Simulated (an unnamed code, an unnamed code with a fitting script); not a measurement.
Planning a run of the unnamed code on MoS2 (P6_3/mmc). The input:

```yaml
crystal:
  lattice:
    - [3.169, 0.0, 0.0]
    - [-1.5845, 2.7444345046, 0.0]
    - [0.0, 0.0, 11.824]
  atoms:
    - { symbol: Mo, position: [0.3333333333, 0.6666666667, 0.2711434371] }
    - { symbol: Mo, position: [0.6666666667, 0.3333333333, 0.7711434371] }
    - { symbol: S, position: [0.3333333333, 0.6666666667, 0.6387730041] }
    - { symbol: S, position: [0.6666666667, 0.3333333333, 0.1387730041] }
    - { symbol: S, position: [0.3333333333, 0.6666666667, 0.9035138701] }
    - { symbol: S, position: [0.6666666667, 0.3333333333, 0.4035138701] }
kpoints:
  mp_grid: { grid: [5, 5, 2] }
hamiltonian:
  xc: pbe
  pseudopotentials: { kind: nc }
scf:
  occupations: { method: fixed }
  lower_state_search: "off"
  convergence: { dr2_threshold: 1.0e-09 }
output:
  rpa_energy:
    ecut_chi_ladder: [132, 154, 176, 198, 220]
    long_wavelength: optical_limit
    n_empty_bands: 269
basis:
  ecutwfc: 1088.45545
  xc_grid: 3
```

The database entry behind the starting cell differs from later determinations by our own check (about 0.3 % long), so it need not match the best structure at ambient conditions.

```sh
dft run input.yaml --threads 20 --pin off --max-ram 73728MiB --backend cpu --events-out ev --progress --plain --runs-dir out
```

Q: Estimate wall time and host memory on 20 threads of Arm Neoverse V2, shared host.

It took 7.7 min; on shared hardware allow 3.9 min to 15 min. Peak host memory was 3.7 GiB.

[Paths, hosts, dates, memory and timing lines, banners, echoed tables and standing remarks are left out of the program output.]

[Logs are printed without paths, hosts, clocks, repeated set-up lines and the standing remarks that a program may print on its own settings, such as how far it seeks lower states.]

[Runs of the session that timed out or met a known fault of the program may be left out.]

[Hosts, paths, dates, database ids (printed as entryN), source tags and the programs' standing remarks are cut or masked in the printed files.]
